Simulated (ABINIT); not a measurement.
# Li2HN (R3m): G0W0 in ABINIT against the bands in the self-energy

Aim: move the bands in the self-energy of a G0W0 run on Li2HN (R3m) over a wide range.

Program: ABINIT 10.8.3. Level of theory: PBEsol and many-body steps on it, plane waves. Results are calculated unless marked as measured.

### Step 1. The starting structure

Symmetry: R3m, No. 160, trigonal system. The conventional cell has a = 3.603 Å, b = 3.603 Å, c = 9.097 Å, α = 90.00°, β = 90.00°, γ = 120.00°. Nearest to Li lie 1 H at 1.76 Å and 3 N at 2.09 Å. Li has 4 N at 2.07 to 2.29 Å and 3 H at 2.08 Å nearest. H has 1 N at 1.03 Å and 4 Li at 1.76 to 2.08 Å nearest. Nearest to N lie 1 H at 1.03 Å and 7 Li at 2.07 to 2.29 Å. Farther neighbours and most contacts between anions are not listed.

The cell and positions are those that the Materials Project relaxed with its own functionals (PBE, PBE+U or r2SCAN), kept fixed.

### Step 2. Screening, 4×4×4 mesh, 83 bands, screening to 176.9 eV

This step: ABINIT 10.8.3; RPA screening on PBEsol, plane waves, norm-conserving pseudopotentials.

The RPA dielectric matrix is built and inverted for each q.

File run.abi:

```
acell 3*1.0 Angstrom
rprim 
  1.801550854310 1.040125870694 3.032341226900
  -1.801550854310 1.040125870694 3.032341226900
  0.000000000000 -2.080251741389 3.032341226900
ntypat 3
znucl 3 1 7
natom 4
typat 1 1 2 3
xred 
  0.282210000000 0.282210000000 0.282210000000
  0.747246000000 0.747246000000 0.747246000000
  0.088517000000 0.088517000000 0.088517000000
  0.975026000000 0.975026000000 0.975026000000
pp_dirpath "pseudos"
pseudos "Li.upf, H.upf, N.upf"
ecut 36
ngkpt 4 4 4
nshiftk 1
shiftk 0 0 0
kptopt 1
chksymbreak 0
istwfk *1
occopt 1
irdwfk 1
optdriver 3
nband 83
ecuteps 6.5
inclvkb 2
awtr 1
symchi 1
indata_prefix "in"
outdata_prefix "out"
tmpdata_prefix "tmp"
```

Started as:

```sh
$ OMP_NUM_THREADS=1 mpirun -n 4 abinit run.abi > log
```

Log:

```text
.Version 10.8.3 of ABINIT. v10.8.2 released Aug 2026.

 Symmetries : space group R3 m (#160); Bravais hR (rhombohedral)
[... echo of the input left out ...]
== DATASET  1 ==================================================================
-   mpi_nproc: 4, omp_nthreads: 1 (-1 if OMP is not activated)

--- !DatasetInfo
iteration_state: {dtset: 1, }
dimensions: {natom: 4, nkpt: 13, mband: 83, nsppol: 1, nspinor: 1, nspden: 1, mpw: 2393, }
cutoff_energies: {ecut:  36.0, pawecutdg:  -1.0, }
electrons: {nelect:   1.20000000E+01, charge:   0.00000000E+00, occopt:   1.00000000E+00, tsmear:   1.00000000E-02, }

 SCREENING: Calculation of the susceptibility and dielectric matrices

 Based on a program developped by R.W. Godby, V. Olevano, G. Onida, and L. Reining.
 Incorporated in ABINIT by V. Olevano, G.-M. Rignanese, and M. Torrent.
.Using double precision arithmetic ; gwpc =  8

[... cell and pseudopotentials left out ...]
--------------------------------------------------------------------------------

 ==== K-mesh for the wavefunctions ====
 Number of points in the irreducible wedge :    13
[... list of points left out ...]
 Together with  6 symmetry operations and time-reversal symmetry
 yields    64 points in the full Brillouin Zone.

 ==== Q-mesh for the screening function ====
 Number of points in the irreducible wedge :    13
[... list of points left out ...]
 Together with  6 symmetry operations and time-reversal symmetry
 yields    64 points in the full Brillouin Zone.

 setmesh: FFT mesh size selected  =    27x   27x   27
          total number of points  =        19683

 vcoul_init : cutoff-mode = AUXILIARY_FUNCTION
 q-points for optical limit:   1
     1)      0.000010    0.000020    0.000030

- screening: taking advantage of time-reversal symmetry
- Maximum band index for partially occupied states nbvw = 6
- Remaining bands to be divided among processors   nbcw = 77
- Number of bands treated by each node ~19

 Number of electrons calculated from density =   12.0000; Expected =   12.0000
 average of density, n =  0.052158
 r_s =    1.6603
 omega_plasma =   22.0301 [eV]

 calculating chi0 at frequencies [eV] :
  1    0.000000E+00    0.000000E+00
  2    0.000000E+00    2.203013E+01

--------------------------------------------------------------------------------
  q-point number  1        q = ( 0.000000, 0.000000, 0.000000) [r.l.u.]
--------------------------------------------------------------------------------
[... chi0 elements left out ...]
 For q-point:  0.000010 0.000020 0.000030
  dielectric constant =   3.6154
  dielectric constant without local fields =   4.1450

  Average fulfillment of the sum rule on Im[epsilon] for q-point    1 :     75.20  [%]
[... wings left out ...]
  q-point number  2        q = ( 0.250000, 0.000000, 0.000000) [r.l.u.]
--------------------------------------------------------------------------------
[... chi0 elements left out ...]
  Average fulfillment of the sum rule on Im[epsilon] for q-point    2 :     85.50  [%]

 [... 11 further q-points ...]
```

Elapsed: 22 s, on 4 MPI ranks of Arm Neoverse V1, shared host; peak memory 0.72 GiB; 87 s of CPU time.

Numbers from this step:

```yaml
eps_infinity_with_local_fields_on_this_mesh_along_the_program_s_q_direction: 3.615
the_same_without_local_fields: 4.145
plasma_frequency: 22.03 eV
plane_waves_in_the_screening_matrix: 169
```

Local fields lower ε∞ by 13 %. On a Γ-centred mesh this coarse the value itself is usually too large, while a short band sum pulls it down.

### Step 3. 14 bands

This step: G0W0 on PBEsol, plane waves, norm-conserving pseudopotentials.

run.abi: that of step 2 with these lines changed.

```diff
@@ -25,8 +25,15 @@
 irdwfk 1
-optdriver 3
-nband 83
+optdriver 4
+nband 14
+gwcalctyp 0
+ecutsigx 36
+symsigma 1
+nkptgw 1
+kptgw 
+  0.0000000000 0.0000000000 0.0000000000
+bdgw 
+  5 8
 ecuteps 6.5
-inclvkb 2
-awtr 1
-symchi 1
+irdscr 1
+ppmodel 1
 indata_prefix "in"
```

Log:

```text
.Version 10.8.3 of ABINIT. v10.8.2 released Aug 2026.

 Symmetries : space group R3 m (#160); Bravais hR (rhombohedral)
[... echo of the input left out ...]
== DATASET  1 ==================================================================
-   mpi_nproc: 4, omp_nthreads: 1 (-1 if OMP is not activated)

--- !DatasetInfo
iteration_state: {dtset: 1, }
dimensions: {natom: 4, nkpt: 13, mband: 14, nsppol: 1, nspinor: 1, nspden: 1, mpw: 2393, }
cutoff_energies: {ecut:  36.0, pawecutdg:  -1.0, }
electrons: {nelect:   1.20000000E+01, charge:   0.00000000E+00, occopt:   1.00000000E+00, tsmear:   1.00000000E-02, }

 SIGMA: Calculation of the GW corrections

 Based on a program developped by R.W. Godby, V. Olevano, G. Onida, and L. Reining.
 Incorporated in ABINIT by V. Olevano, G.-M. Rignanese, and M. Torrent.
.Using double precision arithmetic ; gwpc =  8

[... cell and pseudopotentials left out ...]
--------------------------------------------------------------------------------

 ==== K-mesh for the wavefunctions ====
 Number of points in the irreducible wedge :    13
[... list of points left out ...]
 Together with  6 symmetry operations and time-reversal symmetry
 yields    64 points in the full Brillouin Zone.

 ==== Q-mesh for screening function ====
 Number of points in the irreducible wedge :    13
[... list of points left out ...]
 Together with  6 symmetry operations and time-reversal symmetry
 yields    64 points in the full Brillouin Zone.

 vcoul_init : cutoff-mode = AUXILIARY_FUNCTION
 q-points for optical limit:   1
     1)      0.000010    0.000020    0.000030
 setmesh: FFT mesh size selected  =    40x   40x   40
          total number of points  =        64000

 Number of electrons calculated from density =   12.0000; Expected =   12.0000
 average of density, n =  0.052158
 r_s =    1.6603
 omega_plasma =   22.0301 [eV]

 === KS Band Gaps ===
  >>>> For spin  1
   Minimum direct gap =   2.4084 [eV], located at k-point      :   0.0000  0.0000  0.0000
   Fundamental gap    =   2.4084 [eV], Top of valence bands at :   0.0000  0.0000  0.0000
                                       Bottom of conduction at :   0.0000  0.0000  0.0000
 SIGMA fundamental parameters:
 PLASMON POLE MODEL  1
 number of plane-waves for SigmaX                 2373
 number of plane-waves for SigmaC and W            169
 number of plane-waves for wavefunctions          2373
 number of bands                                    14
 number of independent spin polarizations            1
 number of spinorial components                      1
 number of k-points in IBZ                          13
 number of q-points in IBZ                          13
 number of symmetry operations                       6
 number of k-points in BZ                           64
 number of q-points in BZ                           64
 number of frequencies for dSigma/dE                 9
 frequency step for dSigma/dE [eV]                0.25
 number of omega for Sigma on real axis              0
 max omega for Sigma on real axis  [eV]           0.00
 zcut for avoiding poles [eV]                     0.10

 EPSILON^-1 parameters (SCR file):
 dimension of the eps^-1 matrix on file            169
 dimension of the eps^-1 matrix used               169
 number of plane-waves for wavefunctions          2373
 number of bands                                    83
 number of q-points in IBZ                          13
 number of frequencies                               2
 number of real frequencies                          1
 number of imag frequencies                          1

 matrix elements of self-energy operator (all in [eV])

 Perturbative Calculation

--- !SelfEnergy_ee
iteration_state: {dtset: 1, }
kpoint     : [   0.000,    0.000,    0.000, ]
spin       : 1
KS_gap     :    2.408
QP_gap     :    3.686
Delta_QP_KS:    1.278
data: !SigmaeeData |
     Band     E0 <VxcDFT>   SigX SigC(E0)      Z dSigC/dE  Sig(E)    E-E0       E
        5   1.344 -15.942 -19.982   4.145   0.778  -0.286 -15.860   0.082   1.426
        6   1.344 -15.942 -19.982   4.145   0.778  -0.286 -15.860   0.082   1.426
        7   3.753 -10.253  -5.816  -2.788   0.825  -0.213  -8.893   1.359   5.112
        8   8.129  -9.332  -4.079  -3.015   0.835  -0.198  -7.464   1.868   9.996

== END DATASET(S) ==============================================================
================================================================================

 -outvars: echo values of variables after computation  --------
           etotal      0.0000000000E+00
            nband          14
             nkpt          13
          spgroup         160
 [... the other variables as echoed above ...]

 Calculation completed.
```

Elapsed: 2.6 s, on 4 MPI ranks; peak memory 0.14 GiB.

Numbers from this step:

| Item | Value |
| --- | --- |
| G0W0 gap on the points computed | 3.686 eV |
| starting gap on the mesh | 2.408 eV |
| k of the valence top | 0, 0, 0 |
| k of the conduction bottom | 0, 0, 0 |
| Z at the valence top | 0.778 |
| Z at the conduction bottom | 0.825 |
| least direct G0W0 gap on the computed points | 3.686 eV |

### Step 4. 25 bands

The self-energy is evaluated for the states that the input lists, and the levels follow from it, in one-shot runs by the linearised quasiparticle equation.

run.abi: that of step 3 with these lines changed.

```diff
@@ -26,3 +26,3 @@
 optdriver 4
-nband 14
+nband 25
 gwcalctyp 0
```

Log:

```text
.Version 10.8.3 of ABINIT. v10.8.2 released Aug 2026.

 Symmetries : space group R3 m (#160); Bravais hR (rhombohedral)
[... echo of the input left out ...]
== DATASET  1 ==================================================================
-   mpi_nproc: 4, omp_nthreads: 1 (-1 if OMP is not activated)

--- !DatasetInfo
iteration_state: {dtset: 1, }
dimensions: {natom: 4, nkpt: 13, mband: 25, nsppol: 1, nspinor: 1, nspden: 1, mpw: 2393, }
cutoff_energies: {ecut:  36.0, pawecutdg:  -1.0, }
electrons: {nelect:   1.20000000E+01, charge:   0.00000000E+00, occopt:   1.00000000E+00, tsmear:   1.00000000E-02, }

 SIGMA: Calculation of the GW corrections

 Based on a program developped by R.W. Godby, V. Olevano, G. Onida, and L. Reining.
 Incorporated in ABINIT by V. Olevano, G.-M. Rignanese, and M. Torrent.
.Using double precision arithmetic ; gwpc =  8

[... cell and pseudopotentials left out ...]
--------------------------------------------------------------------------------

 ==== K-mesh for the wavefunctions ====
 Number of points in the irreducible wedge :    13
[... list of points left out ...]
 Together with  6 symmetry operations and time-reversal symmetry
 yields    64 points in the full Brillouin Zone.

 ==== Q-mesh for screening function ====
 Number of points in the irreducible wedge :    13
[... list of points left out ...]
 Together with  6 symmetry operations and time-reversal symmetry
 yields    64 points in the full Brillouin Zone.

 vcoul_init : cutoff-mode = AUXILIARY_FUNCTION
 q-points for optical limit:   1
     1)      0.000010    0.000020    0.000030
 setmesh: FFT mesh size selected  =    40x   40x   40
          total number of points  =        64000

 Number of electrons calculated from density =   12.0000; Expected =   12.0000
[...]
number of k-points in IBZ                          13
 number of q-points in IBZ                          13
 number of symmetry operations                       6
 number of k-points in BZ                           64
 number of q-points in BZ                           64
 number of frequencies for dSigma/dE                 9
 frequency step for dSigma/dE [eV]                0.25
 number of omega for Sigma on real axis              0
 max omega for Sigma on real axis  [eV]           0.00
 zcut for avoiding poles [eV]                     0.10

 EPSILON^-1 parameters (SCR file):
 dimension of the eps^-1 matrix on file            169
 dimension of the eps^-1 matrix used               169
 number of plane-waves for wavefunctions          2373
 number of bands                                    83
 number of q-points in IBZ                          13
 number of frequencies                               2
 number of real frequencies                          1
 number of imag frequencies                          1

 matrix elements of self-energy operator (all in [eV])

 Perturbative Calculation

--- !SelfEnergy_ee
iteration_state: {dtset: 1, }
kpoint     : [   0.000,    0.000,    0.000, ]
spin       : 1
KS_gap     :    2.408
QP_gap     :    3.833
Delta_QP_KS:    1.425
data: !SigmaeeData |
     Band     E0 <VxcDFT>   SigX SigC(E0)      Z dSigC/dE  Sig(E)    E-E0       E
        5   1.344 -15.942 -19.982   3.583   0.771  -0.296 -16.294  -0.352   0.992
        6   1.344 -15.942 -19.982   3.583   0.771  -0.296 -16.294  -0.352   0.992
        7   3.753 -10.253  -5.816  -3.128   0.820  -0.220  -9.180   1.072   4.825
        8   8.129  -9.332  -4.079  -3.555   0.826  -0.211  -7.930   1.402   9.530

== END DATASET(S) ==============================================================
================================================================================

 -outvars: echo values of variables after computation  --------
           etotal      0.0000000000E+00
            nband          25
             nkpt          13
          spgroup         160
 [... the other variables as echoed above ...]

 Calculation completed.
```

The job ended after 2.8 s (4 MPI ranks; peak memory 0.14 GiB).

This step gave:

- G0W0 gap on the points computed: 3.833 eV
- starting gap on the mesh: 2.408 eV
- k of the valence top: 0, 0, 0
- k of the conduction bottom: 0, 0, 0
- Z at the valence top: 0.771
- Z at the conduction bottom: 0.82
- least direct G0W0 gap on the computed points: 3.833 eV

The gap on the mesh goes from 2.41 eV to 3.83 eV, a correction of +1.42 eV.

### Step 5. 51 bands

run.abi: that of step 4 with these lines changed.

```diff
@@ -26,3 +26,3 @@
 optdriver 4
-nband 25
+nband 51
 gwcalctyp 0
```

Log:

```text
.Version 10.8.3 of ABINIT. v10.8.2 released Aug 2026.

 Symmetries : space group R3 m (#160); Bravais hR (rhombohedral)
[... echo of the input left out ...]
== DATASET  1 ==================================================================
-   mpi_nproc: 4, omp_nthreads: 1 (-1 if OMP is not activated)

--- !DatasetInfo
iteration_state: {dtset: 1, }
dimensions: {natom: 4, nkpt: 13, mband: 51, nsppol: 1, nspinor: 1, nspden: 1, mpw: 2393, }
cutoff_energies: {ecut:  36.0, pawecutdg:  -1.0, }
[...]
6   1.344 -15.942 -19.982   3.126   0.768  -0.302 -16.644  -0.702   0.643
        7   3.753 -10.253  -5.816  -3.341   0.818  -0.223  -9.357   0.896   4.648
        8   8.129  -9.332  -4.079  -3.857   0.823  -0.216  -8.184   1.148   9.276

== END DATASET(S) ==============================================================
================================================================================

 -outvars: echo values of variables after computation  --------
           etotal      0.0000000000E+00
            nband          51
             nkpt          13
          spgroup         160
 [... the other variables as echoed above ...]

 Calculation completed.
```

Elapsed: 3.3 s, on 4 MPI ranks; peak memory 0.55 GiB; 13 s of CPU time.

Numbers from this step:

```yaml
g0w0_gap_on_the_points_computed: 4.005 eV
starting_gap_on_the_mesh: 2.408 eV
k_of_the_valence_top: 0, 0, 0
k_of_the_conduction_bottom: 0, 0, 0
least_direct_g0w0_gap_on_the_computed_points: 4.005 eV
```

Against the run before, the gap moves by +0.172 eV.

### Step 6. 83 bands

run.abi: that of step 5 with these lines changed.

```diff
@@ -26,3 +26,3 @@
 optdriver 4
-nband 51
+nband 83
 gwcalctyp 0
```

Log:

```text
.Version 10.8.3 of ABINIT. v10.8.2 released Aug 2026.

 Symmetries : space group R3 m (#160); Bravais hR (rhombohedral)
[... echo of the input left out ...]
== DATASET  1 ==================================================================
-   mpi_nproc: 4, omp_nthreads: 1 (-1 if OMP is not activated)

--- !DatasetInfo
iteration_state: {dtset: 1, }
dimensions: {natom: 4, nkpt: 13, mband: 83, nsppol: 1, nspinor: 1, nspden: 1, mpw: 2393, }
cutoff_energies: {ecut:  36.0, pawecutdg:  -1.0, }
[...]
6   1.344 -15.942 -19.982   2.940   0.767  -0.304 -16.785  -0.843   0.501
        7   3.753 -10.253  -5.816  -3.421   0.817  -0.224  -9.423   0.830   4.583
        8   8.129  -9.332  -4.079  -3.955   0.822  -0.216  -8.265   1.066   9.195

== END DATASET(S) ==============================================================
================================================================================

 -outvars: echo values of variables after computation  --------
           etotal      0.0000000000E+00
            nband          83
             nkpt          13
          spgroup         160
 [... the other variables as echoed above ...]

 Calculation completed.
```

Run time: 4 s. Hardware: 4 MPI ranks; peak memory 0.56 GiB.

Numbers from this step:

```yaml
g0w0_gap_on_the_points_computed: 4.082 eV
starting_gap_on_the_mesh: 2.408 eV
k_of_the_valence_top: 0, 0, 0
k_of_the_conduction_bottom: 0, 0, 0
least_direct_g0w0_gap_on_the_computed_points: 4.082 eV
```

Against the run before, the gap moves by +0.077 eV.

### Step 7. Side by side

Times are wall times on 4 MPI ranks of Arm Neoverse V1, shared host, good to a factor of about two. A run's time includes the screening step that it read.

```csv
run,mesh,bands,screening cutoff (eV),DFT gap (eV),gap on the mesh (eV),direct (eV),ε∞ used,time
14 bands,4×4×4,14,176.9,2.408,3.686,3.686,3.62,24 s
25 bands,4×4×4,25,176.9,2.408,3.833,3.833,3.62,25 s
51 bands,4×4×4,51,176.9,2.408,4.005,4.005,3.62,25 s
83 bands,4×4×4,83,176.9,2.408,4.082,4.082,3.62,26 s
```

### Step 8. Outcome

| Item | Value |
| --- | --- |
| 14 bands | 3.686 eV |
| 25 bands | 3.833 eV |
| 51 bands | 4.005 eV |
| 83 bands | 4.082 eV |
| known limits | not at the basis limit; coarse k mesh |

**Reading.** The setting moved: bands in the self-energy. From 14 bands to 83 bands the gap moves by +0.40 eV. The last step still moves it by +0.077 eV. Bands and screening cutoff are coupled, so a series along one setting does not show full convergence. Bands and cutoff are finite, so the gap is not at the basis limit. The miss can reach some tenths of an eV and take either sign; the mesh is an error of its own. In the G0W0 runs levels were corrected at 1 k point alone, so a gap called «on the mesh» is the least over those, and an edge elsewhere would be missed. The 4×4×4 mesh is coarse for this cell, which bears on the long-range parts of exchange and screening.

[Paths, hosts, dates, memory and timing lines, banners, echoed tables and standing remarks are left out of the program output.]

[Logs are printed without paths, hosts, clocks, repeated set-up lines and the standing remarks that a program may print on its own settings, such as how far it seeks lower states.]

[Runs of the session that timed out or met a known fault of the program may be left out.]

[Hosts, paths, dates, database ids (printed as entryN), source tags and the programs' standing remarks are cut or masked in the printed files.]

[G0W0 gaps are taken among the corrected bands and points alone; a level outside them can change the order at an edge.]

[Where the unnamed code stands beside ABINIT at settings called matched, ABINIT's density can come from a denser mesh and the files from another edition; pairs whose starting gaps differed by over 0.03 eV were left out, so agreement reads better than it is.]
